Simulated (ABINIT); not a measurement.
**AlAs (F-43m): G0W0 in ABINIT against the wavefunction cutoff in GW**

Aim: move the wavefunction cutoff in GW of a G0W0 run on AlAs (F-43m) over a wide range.

Method: LDA and many-body steps on it, plane waves, in ABINIT 10.8.3.

## 1. Starting point

Symmetry: F-43m, No. 216, cubic system. Conventional cell: a = 5.661 Å, b = 5.661 Å, c = 5.661 Å, α = 90.00°, β = 90.00°, γ = 90.00°. Nearest to Al lie 4 As at 2.45 Å. Nearest to As lie 4 Al at 2.45 Å. Farther neighbours are not listed.

The cell and positions come from the Crystallography Open Database and are kept as given unless a step says otherwise.

## 2. Screening, 4×4×4 mesh, 27 bands, screening to 106.1 eV

This step: ABINIT 10.8.3; RPA screening on LDA, plane waves, norm-conserving pseudopotentials.

The RPA dielectric matrix is built and inverted for each q.

The input, run.abi:

```
acell 3*1.0 Angstrom
rprim 
  0.000000000000 2.830400000000 2.830400000000
  2.830400000000 0.000000000000 2.830400000000
  2.830400000000 2.830400000000 -0.000000000000
ntypat 2
znucl 13 33
natom 2
typat 1 2
xred 
  0.000000000000 0.000000000000 0.000000000000
  0.250000000000 0.250000000000 0.250000000000
pp_dirpath "pseudos"
pseudos "Al.upf, As.upf"
ecut 34
ngkpt 4 4 4
nshiftk 1
shiftk 0 0 0
kptopt 1
chksymbreak 0
istwfk *1
occopt 1
irdwfk 1
optdriver 3
nband 27
ecuteps 3.9
inclvkb 2
awtr 1
symchi 1
ecutwfn 10.2
indata_prefix "in"
outdata_prefix "out"
tmpdata_prefix "tmp"
```

On the command line:

```bash
> OMP_NUM_THREADS=1 mpirun -n 4 abinit run.abi > log
```

The log of the run:

```text
.Version 10.8.3 of ABINIT. v10.8.2 released Aug 2026.

 Symmetries : space group F-4 3 m (#216); Bravais cF (face-center cubic)
[... echo of the input left out ...]
== DATASET  1 ==================================================================
-   mpi_nproc: 4, omp_nthreads: 1 (-1 if OMP is not activated)

--- !DatasetInfo
iteration_state: {dtset: 1, }
dimensions: {natom: 2, nkpt: 8, mband: 27, nsppol: 1, nspinor: 1, nspden: 1, mpw: 531, }
cutoff_energies: {ecut:  10.2, pawecutdg:  -1.0, }
electrons: {nelect:   1.80000000E+01, charge:   0.00000000E+00, occopt:   1.00000000E+00, tsmear:   1.00000000E-02, }

 SCREENING: Calculation of the susceptibility and dielectric matrices

 Based on a program developped by R.W. Godby, V. Olevano, G. Onida, and L. Reining.
 Incorporated in ABINIT by V. Olevano, G.-M. Rignanese, and M. Torrent.
.Using double precision arithmetic ; gwpc =  8

[... cell and pseudopotentials left out ...]
--------------------------------------------------------------------------------

 ==== K-mesh for the wavefunctions ====
 Number of points in the irreducible wedge :     8
[... list of points left out ...]
 Together with 24 symmetry operations and time-reversal symmetry
 yields    64 points in the full Brillouin Zone.

 ==== Q-mesh for the screening function ====
 Number of points in the irreducible wedge :     8
[... list of points left out ...]
 Together with 24 symmetry operations and time-reversal symmetry
 yields    64 points in the full Brillouin Zone.

 setmesh: FFT mesh size selected  =    18x   18x   18
          total number of points  =         5832

 vcoul_init : cutoff-mode = AUXILIARY_FUNCTION
 q-points for optical limit:   1
     1)      0.000010    0.000020    0.000030

- screening: taking advantage of time-reversal symmetry
- Maximum band index for partially occupied states nbvw = 9
- Remaining bands to be divided among processors   nbcw = 18
- Number of bands treated by each node ~4

 Number of electrons calculated from density =   15.6704; Expected =   18.0000
 average of density, n =  0.051205
 r_s =    1.6706
 omega_plasma =   21.8278 [eV]

 calculating chi0 at frequencies [eV] :
  1    0.000000E+00    0.000000E+00
  2    0.000000E+00    2.182781E+01

--------------------------------------------------------------------------------
  q-point number  1        q = ( 0.000000, 0.000000, 0.000000) [r.l.u.]
--------------------------------------------------------------------------------
[... chi0 elements left out ...]
 For q-point:  0.000010 0.000020 0.000030
  dielectric constant =  15.6753
  dielectric constant without local fields =  17.6141

  Average fulfillment of the sum rule on Im[epsilon] for q-point    1 :     30.28  [%]
[... wings left out ...]
  q-point number  2        q = ( 0.250000, 0.000000, 0.000000) [r.l.u.]
--------------------------------------------------------------------------------
[... chi0 elements left out ...]
  Average fulfillment of the sum rule on Im[epsilon] for q-point    2 :     65.22  [%]

 [... 6 further q-points ...]
```

It took 3.3 s on 4 MPI ranks of Arm Neoverse V1, shared host; peak memory 0.26 GiB.

This step gave:

| Property | Result |
| --- | --- |
| ε∞ with local fields, on this mesh, along the program's q direction | 15.68 |
| the same without local fields | 17.61 |
| plasma frequency | 21.83 eV |
| plane waves in the screening matrix | 113 |

Local fields lower ε∞ by 11 %. On a Γ-centred mesh this coarse the value itself is usually too large, while a short band sum pulls it down.

## 3. 10.2 Ha

This step: G0W0 on LDA, plane waves, norm-conserving pseudopotentials.

Edit run.abi of step 2 so:

```diff
@@ -23,8 +23,17 @@
 irdwfk 1
-optdriver 3
+optdriver 4
 nband 27
+gwcalctyp 0
+ecutsigx 10.2
+symsigma 1
+nkptgw 2
+kptgw 
+  0.0000000000 0.0000000000 0.0000000000
+  0.5000000000 0.5000000000 0.0000000000
+bdgw 
+  7 13
+  8 11
 ecuteps 3.9
-inclvkb 2
-awtr 1
-symchi 1
+irdscr 1
+ppmodel 1
 ecutwfn 10.2
```

The log of the run:

```text
.Version 10.8.3 of ABINIT. v10.8.2 released Aug 2026.

 Symmetries : space group F-4 3 m (#216); Bravais cF (face-center cubic)
[... echo of the input left out ...]
== DATASET  1 ==================================================================
-   mpi_nproc: 4, omp_nthreads: 1 (-1 if OMP is not activated)

--- !DatasetInfo
iteration_state: {dtset: 1, }
dimensions: {natom: 2, nkpt: 8, mband: 27, nsppol: 1, nspinor: 1, nspden: 1, mpw: 531, }
cutoff_energies: {ecut:  10.2, pawecutdg:  -1.0, }
electrons: {nelect:   1.80000000E+01, charge:   0.00000000E+00, occopt:   1.00000000E+00, tsmear:   1.00000000E-02, }

 SIGMA: Calculation of the GW corrections

 Based on a program developped by R.W. Godby, V. Olevano, G. Onida, and L. Reining.
 Incorporated in ABINIT by V. Olevano, G.-M. Rignanese, and M. Torrent.
.Using double precision arithmetic ; gwpc =  8

[... cell and pseudopotentials left out ...]
--------------------------------------------------------------------------------

 ==== K-mesh for the wavefunctions ====
 Number of points in the irreducible wedge :     8
[... list of points left out ...]
 Together with 24 symmetry operations and time-reversal symmetry
 yields    64 points in the full Brillouin Zone.

 ==== Q-mesh for screening function ====
 Number of points in the irreducible wedge :     8
[... list of points left out ...]
 Together with 24 symmetry operations and time-reversal symmetry
 yields    64 points in the full Brillouin Zone.

 vcoul_init : cutoff-mode = AUXILIARY_FUNCTION
 q-points for optical limit:   1
     1)      0.000010    0.000020    0.000030
 setmesh: FFT mesh size selected  =    24x   24x   24
          total number of points  =        13824

 Number of electrons calculated from density =   15.6704; Expected =   18.0000
 average of density, n =  0.051205
 r_s =    1.6706
 omega_plasma =   21.8278 [eV]

 === KS Band Gaps ===
  >>>> For spin  1
   Minimum direct gap =   1.8347 [eV], located at k-point      :   0.0000  0.0000  0.0000
   Fundamental gap    =   1.3509 [eV], Top of valence bands at :   0.0000  0.0000  0.0000
                                       Bottom of conduction at :   0.5000  0.5000  0.0000
 SIGMA fundamental parameters:
 PLASMON POLE MODEL  1
 number of plane-waves for SigmaX                  531
 number of plane-waves for SigmaC and W            113
 number of plane-waves for wavefunctions           531
 number of bands                                    27
 number of independent spin polarizations            1
 number of spinorial components                      1
 number of k-points in IBZ                           8
 number of q-points in IBZ                           8
 number of symmetry operations                      24
 number of k-points in BZ                           64
 number of q-points in BZ                           64
 number of frequencies for dSigma/dE                 9
 frequency step for dSigma/dE [eV]                0.25
 number of omega for Sigma on real axis              0
 max omega for Sigma on real axis  [eV]           0.00
 zcut for avoiding poles [eV]                     0.10

 EPSILON^-1 parameters (SCR file):
 dimension of the eps^-1 matrix on file            113
 dimension of the eps^-1 matrix used               113
 number of plane-waves for wavefunctions           531
 number of bands                                    27
 number of q-points in IBZ                           8
 number of frequencies                               2
 number of real frequencies                          1
 number of imag frequencies                          1

 matrix elements of self-energy operator (all in [eV])

 Perturbative Calculation

--- !SelfEnergy_ee
iteration_state: {dtset: 1, }
kpoint     : [   0.000,    0.000,    0.000, ]
spin       : 1
KS_gap     :    1.835
QP_gap     :    2.830
Delta_QP_KS:    0.996
data: !SigmaeeData |
     Band     E0 <VxcDFT>   SigX SigC(E0)      Z dSigC/dE  Sig(E)    E-E0       E
        7   3.709 -13.133 -15.344   2.234   0.788  -0.269 -13.115   0.018   3.727
        8   3.709 -13.133 -15.344   2.234   0.788  -0.269 -13.115   0.018   3.727
        9   3.709 -13.133 -15.344   2.234   0.788  -0.269 -13.115   0.018   3.727
       10   5.544 -12.215  -7.741  -3.199   0.795  -0.257 -11.201   1.014   6.557
       11   7.973  -9.377  -4.658  -3.650   0.788  -0.269  -8.534   0.843   8.815
       12   7.973  -9.377  -4.658  -3.650   0.788  -0.269  -8.534   0.843   8.815
       13   7.973  -9.377  -4.658  -3.650   0.788  -0.269  -8.534   0.843   8.815

--- !SelfEnergy_ee
iteration_state: {dtset: 1, }
kpoint     : [   0.500,    0.500,    0.000, ]
spin       : 1
KS_gap     :    3.523
QP_gap     :    4.414
Delta_QP_KS:    0.891
data: !SigmaeeData |
     Band     E0 <VxcDFT>   SigX SigC(E0)      Z dSigC/dE  Sig(E)    E-E0       E
        8   1.536 -11.751 -14.645   2.655   0.773  -0.294 -11.936  -0.185   1.351
        9   1.536 -11.751 -14.645   2.655   0.773  -0.294 -11.936  -0.185   1.351
       10   5.060  -8.586  -4.478  -3.230   0.804  -0.243  -7.880   0.705   5.765
       11   5.922  -9.097  -4.919  -3.169   0.803  -0.246  -8.287   0.811   6.733

== END DATASET(S) ==============================================================
================================================================================

 -outvars: echo values of variables after computation  --------
           etotal      0.0000000000E+00
            nband          27
             nkpt           8
          spgroup         216
 [... the other variables as echoed above ...]

 Calculation completed.
```

Elapsed: 2.7 s, on 4 MPI ranks; peak memory 0.08 GiB.

Numbers from this step:

```
G0W0 gap on the points computed              : 2.038 eV
starting gap on the mesh                     : 1.351 eV
k of the valence top                         : 0, 0, 0
k of the conduction bottom                   : 0.5, 0.5, 0
Z at the valence top                         : 0.788
Z at the conduction bottom                   : 0.804
least direct G0W0 gap on the computed points : 2.830 eV
```

## 4. Screening, 4×4×4 mesh, 27 bands, screening to 106.1 eV

This step: RPA screening on LDA, plane waves, norm-conserving pseudopotentials.

Edit run.abi of step 3 so:

```diff
@@ -23,18 +23,9 @@
 irdwfk 1
-optdriver 4
+optdriver 3
 nband 27
-gwcalctyp 0
-ecutsigx 10.2
-symsigma 1
-nkptgw 2
-kptgw 
-  0.0000000000 0.0000000000 0.0000000000
-  0.5000000000 0.5000000000 0.0000000000
-bdgw 
-  7 13
-  8 11
 ecuteps 3.9
-irdscr 1
-ppmodel 1
-ecutwfn 10.2
+inclvkb 2
+awtr 1
+symchi 1
+ecutwfn 17
 indata_prefix "in"
```

The log of the run:

```text
.Version 10.8.3 of ABINIT. v10.8.2 released Aug 2026.

 Symmetries : space group F-4 3 m (#216); Bravais cF (face-center cubic)
[... echo of the input left out ...]
== DATASET  1 ==================================================================
-   mpi_nproc: 4, omp_nthreads: 1 (-1 if OMP is not activated)

--- !DatasetInfo
iteration_state: {dtset: 1, }
dimensions: {natom: 2, nkpt: 8, mband: 27, nsppol: 1, nspinor: 1, nspden: 1, mpw: 1036, }
cutoff_energies: {ecut:  17.0, pawecutdg:  -1.0, }
electrons: {nelect:   1.80000000E+01, charge:   0.00000000E+00, occopt:   1.00000000E+00, tsmear:   1.00000000E-02, }

 SCREENING: Calculation of the susceptibility and dielectric matrices

 Based on a program developped by R.W. Godby, V. Olevano, G. Onida, and L. Reining.
 Incorporated in ABINIT by V. Olevano, G.-M. Rignanese, and M. Torrent.
.Using double precision arithmetic ; gwpc =  8

[... cell and pseudopotentials left out ...]
--------------------------------------------------------------------------------

 ==== K-mesh for the wavefunctions ====
 Number of points in the irreducible wedge :     8
[... list of points left out ...]
 Together with 24 symmetry operations and time-reversal symmetry
 yields    64 points in the full Brillouin Zone.

 ==== Q-mesh for the screening function ====
 Number of points in the irreducible wedge :     8
[... list of points left out ...]
 Together with 24 symmetry operations and time-reversal symmetry
 yields    64 points in the full Brillouin Zone.

 setmesh: FFT mesh size selected  =    24x   24x   24
          total number of points  =        13824

 vcoul_init : cutoff-mode = AUXILIARY_FUNCTION
 q-points for optical limit:   1
     1)      0.000010    0.000020    0.000030

- screening: taking advantage of time-reversal symmetry
- Maximum band index for partially occupied states nbvw = 9
- Remaining bands to be divided among processors   nbcw = 18
- Number of bands treated by each node ~4

 Number of electrons calculated from density =   17.6258; Expected =   18.0000
 average of density, n =  0.057594
 r_s =    1.6064
 omega_plasma =   23.1497 [eV]

 calculating chi0 at frequencies [eV] :
  1    0.000000E+00    0.000000E+00
  2    0.000000E+00    2.314968E+01

--------------------------------------------------------------------------------
  q-point number  1        q = ( 0.000000, 0.000000, 0.000000) [r.l.u.]
--------------------------------------------------------------------------------
[... chi0 elements left out ...]
 For q-point:  0.000010 0.000020 0.000030
  dielectric constant =  15.9373
  dielectric constant without local fields =  17.9317

  Average fulfillment of the sum rule on Im[epsilon] for q-point    1 :     26.95  [%]
[... wings left out ...]
  q-point number  2        q = ( 0.250000, 0.000000, 0.000000) [r.l.u.]
--------------------------------------------------------------------------------
[... chi0 elements left out ...]
  Average fulfillment of the sum rule on Im[epsilon] for q-point    2 :     43.91  [%]

 [... 6 further q-points ...]
```

It took 4.4 s on 4 MPI ranks; peak memory 0.34 GiB; 17 s of CPU time.

Numbers from this step:

| Quantity | Value |
| --- | --- |
| ε∞ with local fields, on this mesh, along the program's q direction | 15.94 |
| the same without local fields | 17.93 |
| plasma frequency | 23.15 eV |
| plane waves in the screening matrix | 113 |

## 5. 17 Ha

The self-energy is evaluated for the states that the input lists, and the levels follow from it, in one-shot runs by the linearised quasiparticle equation.

This step: G0W0 on LDA, plane waves, norm-conserving pseudopotentials.

Edit run.abi of step 4 so:

```diff
@@ -23,8 +23,17 @@
 irdwfk 1
-optdriver 3
+optdriver 4
 nband 27
+gwcalctyp 0
+ecutsigx 17
+symsigma 1
+nkptgw 2
+kptgw 
+  0.0000000000 0.0000000000 0.0000000000
+  0.5000000000 0.5000000000 0.0000000000
+bdgw 
+  7 13
+  8 11
 ecuteps 3.9
-inclvkb 2
-awtr 1
-symchi 1
+irdscr 1
+ppmodel 1
 ecutwfn 17
```

The log of the run:

```text
.Version 10.8.3 of ABINIT. v10.8.2 released Aug 2026.

 Symmetries : space group F-4 3 m (#216); Bravais cF (face-center cubic)
[... echo of the input left out ...]
== DATASET  1 ==================================================================
-   mpi_nproc: 4, omp_nthreads: 1 (-1 if OMP is not activated)

--- !DatasetInfo
iteration_state: {dtset: 1, }
dimensions: {natom: 2, nkpt: 8, mband: 27, nsppol: 1, nspinor: 1, nspden: 1, mpw: 1036, }
cutoff_energies: {ecut:  17.0, pawecutdg:  -1.0, }
electrons: {nelect:   1.80000000E+01, charge:   0.00000000E+00, occopt:   1.00000000E+00, tsmear:   1.00000000E-02, }

 SIGMA: Calculation of the GW corrections

 Based on a program developped by R.W. Godby, V. Olevano, G. Onida, and L. Reining.
 Incorporated in ABINIT by V. Olevano, G.-M. Rignanese, and M. Torrent.
.Using double precision arithmetic ; gwpc =  8

[... cell and pseudopotentials left out ...]
--------------------------------------------------------------------------------

 ==== K-mesh for the wavefunctions ====
 Number of points in the irreducible wedge :     8
[... list of points left out ...]
 Together with 24 symmetry operations and time-reversal symmetry
 yields    64 points in the full Brillouin Zone.

 ==== Q-mesh for screening function ====
 Number of points in the irreducible wedge :     8
[... list of points left out ...]
 Together with 24 symmetry operations and time-reversal symmetry
 yields    64 points in the full Brillouin Zone.

 vcoul_init : cutoff-mode = AUXILIARY_FUNCTION
 q-points for optical limit:   1
     1)      0.000010    0.000020    0.000030
 setmesh: FFT mesh size selected  =    27x   27x   27
          total number of points  =        19683

 Number of electrons calculated from density =   17.6258; Expected =   18.0000
[...]
number of omega for Sigma on real axis              0
 max omega for Sigma on real axis  [eV]           0.00
 zcut for avoiding poles [eV]                     0.10

 EPSILON^-1 parameters (SCR file):
 dimension of the eps^-1 matrix on file            113
 dimension of the eps^-1 matrix used               113
 number of plane-waves for wavefunctions           965
 number of bands                                    27
 number of q-points in IBZ                           8
 number of frequencies                               2
 number of real frequencies                          1
 number of imag frequencies                          1

 matrix elements of self-energy operator (all in [eV])

 Perturbative Calculation

--- !SelfEnergy_ee
iteration_state: {dtset: 1, }
kpoint     : [   0.000,    0.000,    0.000, ]
spin       : 1
KS_gap     :    1.835
QP_gap     :    2.852
Delta_QP_KS:    1.017
data: !SigmaeeData |
     Band     E0 <VxcDFT>   SigX SigC(E0)      Z dSigC/dE  Sig(E)    E-E0       E
        7   3.709 -12.842 -15.318   2.228   0.789  -0.268 -13.038  -0.196   3.512
        8   3.709 -12.842 -15.318   2.228   0.789  -0.268 -13.038  -0.196   3.512
        9   3.709 -12.842 -15.318   2.228   0.789  -0.268 -13.038  -0.196   3.512
[...]
--- !SelfEnergy_ee
iteration_state: {dtset: 1, }
kpoint     : [   0.500,    0.500,    0.000, ]
spin       : 1
KS_gap     :    3.523
QP_gap     :    4.495
Delta_QP_KS:    0.971
data: !SigmaeeData |
     Band     E0 <VxcDFT>   SigX SigC(E0)      Z dSigC/dE  Sig(E)    E-E0       E
[...]
10   5.060  -8.532  -4.529  -3.244   0.804  -0.244  -7.922   0.610   5.670
       11   5.922  -9.106  -4.990  -3.189   0.802  -0.247  -8.363   0.743   6.665

== END DATASET(S) ==============================================================
================================================================================

 -outvars: echo values of variables after computation  --------
           etotal      0.0000000000E+00
            nband          27
             nkpt           8
          spgroup         216
 [... the other variables as echoed above ...]

 Calculation completed.
```

Elapsed: 2.9 s, on 4 MPI ranks; peak memory 0.09 GiB.

Numbers from this step:

* G0W0 gap on the points computed: 2.158 eV
* starting gap on the mesh: 1.351 eV
* k of the valence top: 0, 0, 0
* k of the conduction bottom: 0.5, 0.5, 0
* Z at the valence top: 0.789
* Z at the conduction bottom: 0.804
* least direct G0W0 gap on the computed points: 2.852 eV

The gap on the mesh goes from 1.35 eV to 2.16 eV, a correction of +0.81 eV.

(Continued in part 2 of 2.)

[Paths, hosts, dates, memory and timing lines, banners, echoed tables and standing remarks are left out of the program output.]

[Logs are printed without paths, hosts, clocks, repeated set-up lines and the standing remarks that a program may print on its own settings, such as how far it seeks lower states.]

[Runs of the session that timed out or met a known fault of the program may be left out.]

[Hosts, paths, dates, database ids (printed as entryN), source tags and the programs' standing remarks are cut or masked in the printed files.]

[G0W0 gaps are taken among the corrected bands and points alone; a level outside them can change the order at an edge.]

[Where the unnamed code stands beside ABINIT at settings called matched, ABINIT's density can come from a denser mesh and the files from another edition; pairs whose starting gaps differed by over 0.03 eV were left out, so agreement reads better than it is.]
